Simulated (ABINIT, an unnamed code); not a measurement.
# A GW chain in ABINIT: K2NaAlH6 (Fm-3m), part 3 of 3

How does a plane-wave GW calculation on K2NaAlH6 (Fm-3m) run from the first input to the gap?

ABINIT 10.8.3; LDA and many-body steps on it, plane waves. Known limits of the many-body steps: not at the basis limit; coarse k mesh.

So far. Step 4 (Empty states on the mesh, 2×2×2 mesh, 250 bands): On this mesh the gap is 2.023 eV. Step 5 (Screening, 2×2×2 mesh, 228 bands, screening to 176.9 eV): Local fields lower ε∞ by 12 %. On a Γ-centred mesh this coarse the value itself is usually too large, while a short band sum pulls it down.

### 6. Self-energy, 2×2×2 mesh, 228 bands, screening to 176.9 eV

The self-energy is evaluated for the states that the input lists, and the levels follow from it, in one-shot runs by the linearised quasiparticle equation.

This step: G0W0 on LDA, plane waves, norm-conserving pseudopotentials.

The input, run.abi:

```
acell 3*1.0 Angstrom
rprim 
  0.000000000000 4.014033150000 4.014033150000
  4.014033150000 0.000000000000 4.014033150000
  4.014033150000 4.014033150000 0.000000000000
ntypat 4
znucl 19 11 13 1
natom 10
typat 1 1 2 3 4 4 4 4 4 4
xred 
  0.250000000000 0.250000000000 0.250000000000
  0.750000000000 0.750000000000 0.750000000000
  0.500000000000 0.500000000000 0.500000000000
  0.000000000000 0.000000000000 0.000000000000
  0.219525020000 0.780474980000 0.219525020000
  0.219525020000 0.780474980000 0.780474980000
  0.780474980000 0.219525020000 0.780474980000
  0.780474980000 0.219525020000 0.219525020000
  0.780474980000 0.780474980000 0.219525020000
  0.219525020000 0.219525020000 0.780474980000
pp_dirpath "pseudos"
pseudos "K.upf, Na.upf, Al.upf, H.upf"
ecut 38
ngkpt 2 2 2
nshiftk 1
shiftk 0 0 0
kptopt 1
chksymbreak 0
istwfk *1
occopt 1
irdwfk 1
optdriver 4
nband 228
gwcalctyp 0
ecutsigx 38
symsigma 1
nkptgw 2
kptgw 
  0.5000000000 0.5000000000 0.0000000000
  0.0000000000 0.0000000000 0.0000000000
bdgw 
  17 21
  17 22
ecuteps 6.5
irdscr 1
ppmodel 1
indata_prefix "in"
outdata_prefix "out"
tmpdata_prefix "tmp"
```

Launch:

```console
$ OMP_NUM_THREADS=1 mpirun -n 4 abinit run.abi > log
```

Numbers of over 12 decimals in the logs are rounded to 6 here.

Log:

```text
.Version 10.8.3 of ABINIT. v10.8.2 released Aug 2026.

 Symmetries : space group Fm -3 m (#225); Bravais cF (face-center cubic)
[... echo of the input left out ...]
== DATASET  1 ==================================================================
-   mpi_nproc: 4, omp_nthreads: 1 (-1 if OMP is not activated)

--- !DatasetInfo
iteration_state: {dtset: 1, }
dimensions: {natom: 10, nkpt: 3, mband: 228, nsppol: 1, nspinor: 1, nspden: 1, mpw: 9841, }
cutoff_energies: {ecut:  38.0, pawecutdg:  -1.0, }
electrons: {nelect:   3.60000000E+01, charge:   0.00000000E+00, occopt:   1.00000000E+00, tsmear:   1.00000000E-02, }

 SIGMA: Calculation of the GW corrections

 Based on a program developped by R.W. Godby, V. Olevano, G. Onida, and L. Reining.
 Incorporated in ABINIT by V. Olevano, G.-M. Rignanese, and M. Torrent.
.Using double precision arithmetic ; gwpc =  8

[... cell and pseudopotentials left out ...]
--------------------------------------------------------------------------------

 ==== K-mesh for the wavefunctions ====
 Number of points in the irreducible wedge :     3
[... list of points left out ...]
 Together with 48 symmetry operations and time-reversal symmetry
 yields     8 points in the full Brillouin Zone.

 ==== Q-mesh for screening function ====
 Number of points in the irreducible wedge :     3
[... list of points left out ...]
 Together with 48 symmetry operations and time-reversal symmetry
 yields     8 points in the full Brillouin Zone.

 vcoul_init : cutoff-mode = AUXILIARY_FUNCTION
 q-points for optical limit:   1
     1)      0.000010    0.000020    0.000030
 setmesh: FFT mesh size selected  =    60x   60x   60
          total number of points  =       216000

 Number of electrons calculated from density =   36.0000; Expected =   36.0000
 average of density, n =  0.041241
 r_s =    1.7955
 omega_plasma =   19.5894 [eV]

 === KS Band Gaps ===
  >>>> For spin  1
   Minimum direct gap =   2.5103 [eV], located at k-point      :   0.0000  0.0000  0.0000
   Fundamental gap    =   2.0231 [eV], Top of valence bands at :   0.5000  0.5000  0.0000
                                       Bottom of conduction at :   0.0000  0.0000  0.0000
 SIGMA fundamental parameters:
 PLASMON POLE MODEL  1
 number of plane-waves for SigmaX                 9841
 number of plane-waves for SigmaC and W            701
 number of plane-waves for wavefunctions          9841
 number of bands                                   228
 number of independent spin polarizations            1
 number of spinorial components                      1
 number of k-points in IBZ                           3
 number of q-points in IBZ                           3
 number of symmetry operations                      48
 number of k-points in BZ                            8
 number of q-points in BZ                            8
 number of frequencies for dSigma/dE                 9
 frequency step for dSigma/dE [eV]                0.25
 number of omega for Sigma on real axis              0
 max omega for Sigma on real axis  [eV]           0.00
 zcut for avoiding poles [eV]                     0.10

 EPSILON^-1 parameters (SCR file):
 dimension of the eps^-1 matrix on file            701
 dimension of the eps^-1 matrix used               701
 number of plane-waves for wavefunctions          9841
 number of bands                                   228
 number of q-points in IBZ                           3
 number of frequencies                               2
 number of real frequencies                          1
 number of imag frequencies                          1

 matrix elements of self-energy operator (all in [eV])

 Perturbative Calculation

--- !SelfEnergy_ee
iteration_state: {dtset: 1, }
kpoint     : [   0.500,    0.500,    0.000, ]
spin       : 1
KS_gap     :    3.228
QP_gap     :    5.654
Delta_QP_KS:    2.425
data: !SigmaeeData |
     Band     E0 <VxcDFT>   SigX SigC(E0)      Z dSigC/dE  Sig(E)    E-E0       E
       17  -0.040 -10.253 -13.342   1.612   0.784  -0.275 -11.411  -1.158  -1.198
       18   1.874 -11.170 -14.166   1.477   0.797  -0.254 -12.382  -1.211   0.663
       19   5.103  -8.263  -3.503  -3.307   0.836  -0.197  -7.048   1.214   6.317
       20   7.206  -9.407  -4.181  -3.478   0.826  -0.210  -7.963   1.444   8.650
       21   7.206  -9.407  -4.181  -3.478   0.826  -0.210  -7.963   1.444   8.650

--- !SelfEnergy_ee
iteration_state: {dtset: 1, }
kpoint     : [   0.000,    0.000,    0.000, ]
spin       : 1
KS_gap     :    2.510
QP_gap     :    4.702
Delta_QP_KS:    2.191
data: !SigmaeeData |
     Band     E0 <VxcDFT>   SigX SigC(E0)      Z dSigC/dE  Sig(E)    E-E0       E
       17   1.387 -10.771 -13.695   1.486   0.799  -0.251 -11.920  -1.149   0.238
       18   1.387 -10.771 -13.695   1.486   0.799  -0.251 -11.920  -1.149   0.238
       19   3.897  -8.623  -4.189  -3.179   0.830  -0.205  -7.581   1.042   4.940
       20   7.209  -8.631  -3.820  -3.516   0.825  -0.212  -7.563   1.068   8.278
       21   7.209  -8.631  -3.820  -3.516   0.825  -0.212  -7.563   1.068   8.278
       22   7.209  -8.631  -3.820  -3.516   0.825  -0.212  -7.563   1.068   8.278

== END DATASET(S) ==============================================================
================================================================================

 -outvars: echo values of variables after computation  --------
           etotal      0.0000000000E+00
            nband         228
             nkpt           3
          spgroup         225
 [... the other variables as echoed above ...]

 Calculation completed.
```

Numbers from this step:

- G0W0 gap on the points computed: 4.277 eV
- starting gap on the mesh: 2.023 eV
- k of the valence top: 0.5, 0.5, 0
- k of the conduction bottom: 0, 0, 0
- Z at the valence top: 0.797
- Z at the conduction bottom: 0.83
- least direct G0W0 gap on the computed points: 4.702 eV

The gap on the mesh goes from 2.02 eV to 4.28 eV, a correction of +2.25 eV.

Limits: finite bands, cutoff and mesh; coarse k mesh. v1 is the top filled band, c1 the lowest empty one. Levels before and after the correction, in eV, zero at the valence-band top of each column:

```csv
,conduction bottom,valence top
Kohn-Sham,2.02,0.00
G0W0,4.28,0.00
```

|  | level | energy (eV) |
| --- | --- | --- |
| Kohn-Sham | (0.5 0.5 0) v2 | -1.914 |
| Kohn-Sham | (0.5 0.5 0) v1 | 0.000 |
| Kohn-Sham | (0.5 0.5 0) c1 | 3.228 |
| Kohn-Sham | (0.5 0.5 0) c2-c3 | 5.331 |
| Kohn-Sham | Γ v2-v1 | -0.487 |
| Kohn-Sham | Γ c1 | 2.023 |
| Kohn-Sham | Γ c2-c4 | 5.335 |
| G0W0 | (0.5 0.5 0) v2 | -1.861 |
| G0W0 | (0.5 0.5 0) v1 | 0.000 |
| G0W0 | (0.5 0.5 0) c1 | 5.654 |
| G0W0 | (0.5 0.5 0) c2-c3 | 7.987 |
| G0W0 | Γ v2-v1 | -0.425 |
| G0W0 | Γ c1 | 4.277 |
| G0W0 | Γ c2-c4 | 7.615 |

### 8. Results

- LDA gap: 2.02 eV, indirect
- G0W0 gap on the mesh: 4.28 eV
- GW settings: 2×2×2 mesh, 228 bands, screening to 176.9 eV, Godby-Needs plasmon pole
- known limits: not at the basis limit; coarse k mesh

**Reading.** G0W0 moves the gap on the mesh from 2.02 eV to 4.28 eV (+2.25 eV), with Z of 0.80 and 0.83 at the edges. Local fields lower the RPA ε∞ on this mesh from 4.32 to 3.79; a Γ-centred mesh this coarse tends to raise both, most where the direct gap is narrow, while a short band sum lowers them. Only 2 of the mesh's irreducible points were corrected, so a valley elsewhere could overtake. The dearest step here is «empty states on the mesh». Bands and cutoff are finite, so the gap is not at the basis limit. The miss can reach some tenths of an eV and take either sign; the mesh is an error of its own. In the G0W0 run levels were corrected at 2 k points alone, so a gap called «on the mesh» is the least over those, and an edge elsewhere would be missed. The 2×2×2 mesh is coarse for this cell, which bears on the long-range parts of exchange and screening.

[Paths, hosts, dates, memory and timing lines, banners, echoed tables and standing remarks are left out of the program output.]

[Logs are printed without paths, hosts, clocks, repeated set-up lines and the standing remarks that a program may print on its own settings, such as how far it seeks lower states.]

[Runs of the session that timed out or met a known fault of the program may be left out.]

[Hosts, paths, dates, database ids (printed as entryN), source tags and the programs' standing remarks are cut or masked in the printed files.]

[G0W0 gaps are taken among the corrected bands and points alone; a level outside them can change the order at an edge.]

[Where the unnamed code stands beside ABINIT at settings called matched, ABINIT's density can come from a denser mesh and the files from another edition; pairs whose starting gaps differed by over 0.03 eV were left out, so agreement reads better than it is.]
